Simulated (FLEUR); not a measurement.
# HoS: parallel and opposed starts, part 2 of 3

Aim: find out whether HoS carries moments, and which collinear order costs least.

FLEUR MaX-R8.1; PBE with U = 6 eV on Ho f; all-electron FLAPW, Dirac cores, scalar-relativistic bands.

So far, largest spin moment in the muffin-tin sphere (μB): step 2 (order 1, typed as ferro +) 3.93.

### Step 3. Run 2 (antiferro q=(0,1/2,1/2) +-)

Another pattern of signs weighs the neighbour shells otherwise.

The cell is doubled to 4 atoms to hold this order. The mesh is halved along the doubled vector, so that both cells sample the same points. The k list default-1 (kpts.xml, not shown) is a Γ-centred 8×4×8 mesh.

inp.xml reads:

```
<?xml version="1.0" encoding="UTF-8" standalone="no"?>
<fleurInput fleurInputVersion="0.39">
   <comment>
      HoS
   </comment>
   <calculationSetup>
      <cutoffs Kmax="3.77" Gmax="11.3" GmaxXC="11.3" numbands="0"/>
      <scfLoop itmax="130" minDistance="0.0001" maxIterBroyd="15" imix="Anderson" alpha="0.05" precondParam="0.0" spinf="2.0" sdNocoIR="T"/>
      <coreElectrons ctail="T" frcor="F" kcrel="0" coretail_lmax="0"/>
      <xcFunctional name="pbe" relativisticCorrections="F"/>
      <magnetism jspins="2"/>
      <soc l_soc="F" theta="0.0" phi="0.0" spav="F"/>
      <expertModes spex="0" secvar="F"/>
      <geometryOptimization l_f="F" forcealpha="1.0" forcemix="BFGS" epsdisp="0.00001" epsforce="0.00001"/>
      <ldaU l_linMix="F" mixParam="0.05" spinf="1.0"/>
   </calculationSetup>
   <cell>
      <bzIntegration valenceElectrons="54.0" mode="hist" fermiSmearingEnergy="0.00293995">
         <kPointListSelection listName="default-1"/>
         <xi:include xmlns:xi="http://www.w3.org/2001/XInclude" href="kpts.xml"> </xi:include>
      </bzIntegration>
      <xi:include xmlns:xi="http://www.w3.org/2001/XInclude" href="sym.xml"> </xi:include>
      <bulkLattice scale="1.0">
         <bravaisMatrix>
            <row-1>    0.0000000000000000     5.1636766354694998     5.1636766354694998</row-1>
            <row-2>   10.3273532709389997     0.0000000000000000    10.3273532709389997</row-2>
            <row-3>   10.3273532709389997     5.1636766354694998     5.1636766354694998</row-3>
         </bravaisMatrix>
      </bulkLattice>
   </cell>
   <atomSpecies>
      <species name="Holmium (H4.000" element="Ho" atomicNumber="67">
         <mtSphere radius="2.8" gridPoints="925" logIncrement="0.014"/>
         <atomicCutoffs lmax="10" lnonsphr="8"/>
         <electronConfig flipSpins="F">
            <coreConfig>(1s1/2) (2s1/2) (2p1/2) (2p3/2) (3s1/2) (3p1/2) (3p3/2) (4s1/2) (3d3/2) (3d5/2) (4p1/2) (4p3/2) (4d3/2) (4d5/2)</coreConfig>
            <valenceConfig>(5s1/2) (5p1/2) (5p3/2) (6s1/2) (4f5/2) (4f7/2)</valenceConfig>
            <stateOccupation state="(4f5/2)" spinUp="3.0" spinDown="1.7142857142857"/>
            <stateOccupation state="(4f7/2)" spinUp="4.0" spinDown="2.2857142857143"/>
         </electronConfig>
         <energyParameters s="6" p="6" d="5" f="4"/>
         <ldaU l="3" U="6.0" J="0.0" l_amf="F"/>
         <lo type="SCLO" l="0" n="5" eDeriv="0"/>
         <lo type="SCLO" l="1" n="5" eDeriv="0"/>
      </species>
      <species name="Holmium (H-4.000" element="Ho" atomicNumber="67">
         <mtSphere radius="2.8" gridPoints="925" logIncrement="0.014"/>
         <atomicCutoffs lmax="10" lnonsphr="8"/>
         <electronConfig flipSpins="F">
            <coreConfig>(1s1/2) (2s1/2) (2p1/2) (2p3/2) (3s1/2) (3p1/2) (3p3/2) (4s1/2) (3d3/2) (3d5/2) (4p1/2) (4p3/2) (4d3/2) (4d5/2)</coreConfig>
            <valenceConfig>(5s1/2) (5p1/2) (5p3/2) (6s1/2) (4f5/2) (4f7/2)</valenceConfig>
            <stateOccupation state="(4f5/2)" spinUp="1.7142857142857" spinDown="3.0"/>
            <stateOccupation state="(4f7/2)" spinUp="2.2857142857143" spinDown="4.0"/>
         </electronConfig>
         <energyParameters s="6" p="6" d="5" f="4"/>
         <ldaU l="3" U="6.0" J="0.0" l_amf="F"/>
         <lo type="SCLO" l="0" n="5" eDeriv="0"/>
         <lo type="SCLO" l="1" n="5" eDeriv="0"/>
      </species>
      <species name="Sulfur (S)" element="S" atomicNumber="16">
         <mtSphere radius="1.99" gridPoints="659" logIncrement="0.018"/>
         <atomicCutoffs lmax="8" lnonsphr="6"/>
         <electronConfig flipSpins="F">
            <coreConfig>(1s1/2) (2s1/2) (2p1/2) (2p3/2)</coreConfig>
            <valenceConfig>(3s1/2) (3p1/2) (3p3/2)</valenceConfig>
            <stateOccupation state="(3p1/2)" spinUp="0.666667" spinDown="0.666667"/>
            <stateOccupation state="(3p3/2)" spinUp="1.333333" spinDown="1.333333"/>
         </electronConfig>
         <energyParameters s="3" p="3" d="3" f="4"/>
      </species>
   </atomSpecies>
   <atomGroups>
      <atomGroup species="Holmium (H4.000">
         <relPos label="                   1">.0000000000 .0000000000 .0000000000</relPos>
         <force calculate="T" relaxXYZ="TTT"/>
      </atomGroup>
      <atomGroup species="Holmium (H-4.000">
         <relPos label="                   2">.0000000000 1.000/2.000 .0000000000</relPos>
         <force calculate="T" relaxXYZ="TTT"/>
      </atomGroup>
      <atomGroup species="Sulfur (S)">
         <relPos label="                   3">1.000/2.000 .0000000000 1.000/2.000</relPos>
         <force calculate="T" relaxXYZ="TTT"/>
      </atomGroup>
      <atomGroup species="Sulfur (S)">
         <relPos label="                   4">1.000/2.000 1.000/2.000 1.000/2.000</relPos>
         <force calculate="T" relaxXYZ="TTT"/>
      </atomGroup>
   </atomGroups>
   <output dos="F" band="F" slice="F">
      <bandDOS minEnergy="-.5*Htr" maxEnergy="0.5*Htr" sigma="0.015" storeEVData="T"/>
      <plotting iplot="0" polar="F">
         <plot TwoD="T" vec1="  1.0  0.0  0.0" vec2="  0.0  1.0  0.0" vec3="  0.0  0.0  1.0" zero="  0.0  0.0  0.0" file="plot"/>
      </plotting>
      <moessbauerParams electricFieldGradient="F" isomerShift="F" coreHyperfine="F" valenceHyperfine="F"/>
   </output>
</fleurInput>
```

crystal.txt reads:

```
HoS
&input film=F cartesian=F /
0.00000000000  2.73250000000  2.73250000000
5.46500000000  0.00000000000  5.46500000000
5.46500000000  2.73250000000  2.73250000000
1.8897261246
1.0 1.0 1.0

4
67 0.00000000000  0.00000000000  0.00000000000 : 4.000
67 0.00000000000  0.50000000000  0.00000000000 : -4.000
16 0.50000000000  0.00000000000  0.50000000000
16 0.50000000000  0.50000000000  0.50000000000

&kpt div1=8 div2=4 div3=8 gamma=T /
```

On the command line:

```
$ OMP_NUM_THREADS=1 inpgen -f crystal.txt > inpgen.log  # inp.xml is then edited as shown
$ OMP_NUM_THREADS=1 mpirun -n 4 fleur_MPI > fleur.log
```

The log of the run:

```text
[banner, memory and clock lines left out]
Welcome to FLEUR        (www.flapw.de)
      MaX-Release 8.1          (www.max-centre.eu)

 ========== k-point set info ==========
 Selected k-point list: default-1
 k-point list type: mesh
 0 x 0 x 0
 Number of k points: 80

 ------------Calculation Setup---------------------------
 Number of PE/node        :            4
 Number of OMP-threads    :            1
 k-points in parallel     :            4
 pe's per k-point         :            1
 No of k-point loops      :           20
 Eigenvalue solver        :       lapack
 Number of basis functions:          540
 Approximate size of matrices (H+S) per k-point:         0.004 GB
 Iteration:     1   Distance:      55.29831846 me/bohr^3
 Iteration:     2   Distance:      51.00632504 me/bohr^3
 Iteration:     3   Distance:      44.08702477 me/bohr^3
 Iteration:     4   Distance:      58.71552851 me/bohr^3
 Iteration:     5   Distance:      47.49280247 me/bohr^3
 Iteration:     6   Distance:      15.51019980 me/bohr^3
 Iteration:     7   Distance:       5.06064321 me/bohr^3
 Iteration:     8   Distance:       3.67928748 me/bohr^3
 Iteration:     9   Distance:       3.32838887 me/bohr^3
 Iteration:    10   Distance:       2.89932401 me/bohr^3
[... 27 iterations left out ...]
 Iteration:    38   Distance:       0.00012088 me/bohr^3
 Iteration:    39   Distance:       0.00012015 me/bohr^3
 Iteration:    40   Distance:       0.00012656 me/bohr^3
 Iteration:    41   Distance:       0.00013772 me/bohr^3
 Iteration:    42   Distance:       0.00014975 me/bohr^3
 Iteration:    43   Distance:       0.00019914 me/bohr^3
 Iteration:    44   Distance:       0.00017271 me/bohr^3
 Iteration:    45   Distance:       0.00013231 me/bohr^3
 Iteration:    46   Distance:       0.00010422 me/bohr^3
 Iteration:    47   Distance:       0.00008648 me/bohr^3

 ********************************************************************
 Run finished successfully
 Stop message:
   all done
 ********************************************************************

--- out.xml (last complete iteration) ---
<iteration numberForCurrentRun="   47" overallNumber="   47">
         [... left out ...]
         <bandgap value="0.0061500736" units="eV"/>
         <sumValenceSingleParticleEnergies value="-7.2266973092" units="Htr"/>
         <FermiEnergy value="0.3911617765" units="Htr"/>
         <valenceDensity>
            <mtCharges spin="1">
               <mtCharge atomType="1" total="11.6384579" s="1.0865396" p="3.0371117" d="0.5042658" f="7.0023543"/>
               <mtCharge atomType="2" total="7.6754963" s="1.0817676" p="3.0265154" d="0.4443503" f="3.1147001"/>
               <mtCharge atomType="3" total="1.9821147" s="0.6707240" p="1.2833791" d="0.0267647" f="0.0010458"/>
               <mtCharge atomType="4" total="1.9781471" s="0.6700433" p="1.2796360" d="0.0271728" f="0.0010843"/>
            </mtCharges>
            <mtCharges spin="2">
               <mtCharge atomType="1" total="7.6754963" s="1.0817676" p="3.0265154" d="0.4443503" f="3.1147000"/>
               <mtCharge atomType="2" total="11.6384579" s="1.0865396" p="3.0371117" d="0.5042658" f="7.0023543"/>
               <mtCharge atomType="3" total="1.9781470" s="0.6700433" p="1.2796360" d="0.0271728" f="0.0010843"/>
               <mtCharge atomType="4" total="1.9821147" s="0.6707240" p="1.2833791" d="0.0267647" f="0.0010458"/>
            </mtCharges>
            <spinDependentCharge spin="1" total="27.0000001" interstitial="3.7257841" mtSpheres="23.2742160"/>
            <spinDependentCharge spin="2" total="26.9999999" interstitial="3.7257840" mtSpheres="23.2742159"/>
            <totalCharge value="54.0000000000"/>
         </valenceDensity>
         [... left out ...]
         <magneticMomentsInMTSpheres units="muBohr">
            <globalMagMoment atomType="1" vec="0.00000   0.00000   3.96296"/>
            <localMagMoment atomType="1" vec="0.00000   0.00000   3.96296"/>
            <globalMagMoment atomType="2" vec="0.00000   0.00000  -3.96296"/>
            <localMagMoment atomType="2" vec="0.00000   0.00000  -3.96296"/>
            <globalMagMoment atomType="3" vec="0.00000   0.00000   0.00397"/>
            <localMagMoment atomType="3" vec="0.00000   0.00000   0.00397"/>
            <globalMagMoment atomType="4" vec="0.00000   0.00000  -0.00397"/>
            <localMagMoment atomType="4" vec="0.00000   0.00000  -0.00397"/>
         </magneticMomentsInMTSpheres>
         [... left out ...]
         <totalEnergy value="   -26055.7704677886" units="Htr">
            <sumOfEigenvalues value="   -15941.0574125085">
               <coreElectrons value="-15933.8307151992"/>
               <valenceElectrons value="-7.2266973092"/>
            </sumOfEigenvalues>
            <densityCoulombPotentialIntegral value="-43757.7723994362"/>
            <densityEffectivePotentialIntegral value="-44535.2523573132"/>
            <chargeDenXCDenIntegral value="-595.2182505455"/>
            <FockExchangeEnergyValence value="0.0000000000"/>
            <FockExchangeEnergyCore value="0.0000000000"/>
         [... left out ...]
            <dftUCorrection value="-2.2022242057"/>
            <tkbTimesEntropy value="0.0022094836"/>
            <freeEnergy value="-26055.7726772722"/>
            <extrapolationTo0K value="-26055.7715725304"/>
         </totalEnergy>
         [... left out ...]
         <ldaUDensityMatrixConvergence>
            <distance spin="1" distance="0.000006"/>
            <distance spin="2" distance="0.000006"/>
         </ldaUDensityMatrixConvergence>
         <densityConvergence units="me/bohr^3">
            <chargeDensity spin="1" distance="0.0000570787"/>
            <chargeDensity spin="2" distance="0.0000554279"/>
            <overallChargeDensity distance="0.0000864831"/>
            <spinDensity distance="0.0000719801"/>
         </densityConvergence>
      </iteration>
```

It took 4.8 min on 4 MPI ranks of Arm Neoverse V2, shared host; peak memory 0.48 GiB.

Spin moment in the muffin-tin sphere by atom:

```csv
atom,spin moment in the muffin-tin sphere (μB)
Ho1,3.96
Ho2,-3.96
S3,0.00
S4,0.00
```

This step gave:

| Item | Value |
| --- | --- |
| free energy | -709013.6943 eV |
| program's band gap on this mesh (in a metal only a level spacing) | 0.006150 eV |
| magnetization | 0 μB |
| final state | antiferromagnetic |

It lies 2.40 meV a seeded atom under the first start, and its largest moment is 3.96 μB against 3.93 μB.

### Step 4. Start 3: antiferro q=(0,0,1/2) +-

Reversing part of the moments tests the sign of the couplings between them.

The cell is doubled to 4 atoms to hold this order. The mesh is halved along the doubled vector, so that both cells sample the same points. The k list default-1 (kpts.xml, not shown) is a Γ-centred 8×8×4 mesh.

Changes to inp.xml since step 3:

```diff
@@ -25,4 +25,4 @@
             <row-1>    0.0000000000000000     5.1636766354694998     5.1636766354694998</row-1>
-            <row-2>   10.3273532709389997     0.0000000000000000    10.3273532709389997</row-2>
-            <row-3>   10.3273532709389997     5.1636766354694998     5.1636766354694998</row-3>
+            <row-2>    5.1636766354694998     0.0000000000000000     5.1636766354694998</row-2>
+            <row-3>   10.3273532709389997    10.3273532709389997     0.0000000000000000</row-3>
          </bravaisMatrix>
@@ -77,3 +77,3 @@
       <atomGroup species="Holmium (H-4.000">
-         <relPos label="                   2">.0000000000 1.000/2.000 .0000000000</relPos>
+         <relPos label="                   2">.0000000000 .0000000000 1.000/2.000</relPos>
          <force calculate="T" relaxXYZ="TTT"/>
@@ -81,7 +81,4 @@
       <atomGroup species="Sulfur (S)">
-         <relPos label="                   3">1.000/2.000 .0000000000 1.000/2.000</relPos>
-         <force calculate="T" relaxXYZ="TTT"/>
-      </atomGroup>
-      <atomGroup species="Sulfur (S)">
-         <relPos label="                   4">1.000/2.000 1.000/2.000 1.000/2.000</relPos>
+         <relPos label="                   3">1.000/2.000 1.000/2.000 1.000/4.000</relPos>
+         <relPos label="                   4">1.000/2.000 1.000/2.000 -1.000/4.000</relPos>
          <force calculate="T" relaxXYZ="TTT"/>
```

crystal.txt reads:

```
HoS
&input film=F cartesian=F /
0.00000000000  2.73250000000  2.73250000000
2.73250000000  0.00000000000  2.73250000000
5.46500000000  5.46500000000  0.00000000000
1.8897261246
1.0 1.0 1.0

4
67 0.00000000000  0.00000000000  0.00000000000 : 4.000
67 0.00000000000  0.00000000000  0.50000000000 : -4.000
16 0.50000000000  0.50000000000  0.25000000000
16 0.50000000000  0.50000000000  0.75000000000

&kpt div1=8 div2=8 div3=4 gamma=T /
```

The log of the run:

```text
[banner, memory and clock lines left out]
Welcome to FLEUR        (www.flapw.de)
      MaX-Release 8.1          (www.max-centre.eu)

 ========== k-point set info ==========
 Selected k-point list: default-1
 k-point list type: mesh
 0 x 0 x 0
 Number of k points: 80

 [... set-up left out ...]
 Iteration:     1   Distance:      55.29539108 me/bohr^3
 Iteration:     2   Distance:      51.00304575 me/bohr^3
 Iteration:     3   Distance:      44.01619440 me/bohr^3
 Iteration:     4   Distance:      58.45680902 me/bohr^3
 Iteration:     5   Distance:      47.38745574 me/bohr^3
[...]
[... left out ...]
            <freeEnergy value="-26055.7730371515"/>
            <extrapolationTo0K value="-26055.7720289446"/>
         </totalEnergy>
         [... left out ...]
         <ldaUDensityMatrixConvergence>
            <distance spin="1" distance="0.000012"/>
            <distance spin="2" distance="0.000012"/>
         </ldaUDensityMatrixConvergence>
         <densityConvergence units="me/bohr^3">
            <chargeDensity spin="1" distance="0.0000670520"/>
            <chargeDensity spin="2" distance="0.0000670597"/>
            <overallChargeDensity distance="0.0000964271"/>
            <spinDensity distance="0.0000932081"/>
         </densityConvergence>
      </iteration>
```

It took 4.3 min on 4 MPI ranks; peak memory 0.46 GiB.

Spin moment in the muffin-tin sphere by atom:

```csv
atom,spin moment in the muffin-tin sphere (μB)
Ho1,3.99
Ho2,-3.99
S3,0.00
S4,0.00
```

Numbers from this step:

| Quantity | Value |
| --- | --- |
| free energy | -709013.7041 eV |
| program's band gap on this mesh (in a metal only a level spacing) | 7.61e-4 eV |
| magnetization | 0 μB |
| final state | antiferromagnetic |

It lies 7.30 meV a seeded atom under the first start, and its largest moment is 3.99 μB against 3.93 μB.

### Step 5. The states side by side

Free energies are divided by the number of seeded atoms, so that cells of unlike size compare. Wavevectors q in the names are fractions of the primitive cell's reciprocal vectors.

Orders:

```csv
start,final state,typed order kept,energy over the lowest (meV a seeded atom),largest sphere moment (μB),net moment (μB a primitive cell),mesh matched,CPU time (s)
ferro +,ferromagnetic,yes,7.299,3.932,3.914,yes,69.06
"antiferro q=(0,1/2,1/2) +-",antiferromagnetic,yes,4.896,3.963,0,yes,1145
"antiferro q=(0,0,1/2) +-",antiferromagnetic,yes,0,3.994,0,yes,1033
```

(Part 2 of 3 ends here.)

[Logs and program files are shortened in this print: banners, set-up blocks, solver, clock and traceback lines can be left out without a mark of their own.]

[Logs are printed without paths, hosts, clocks, repeated set-up lines and the standing remarks that a program may print on its own settings, such as how far it seeks lower states.]

[Hosts, paths, dates, database ids (printed as entryN), source tags and the programs' standing remarks are cut or masked in the printed files.]

[Where a cell is said to come from a database of computed structures, the database is the Materials Project.]
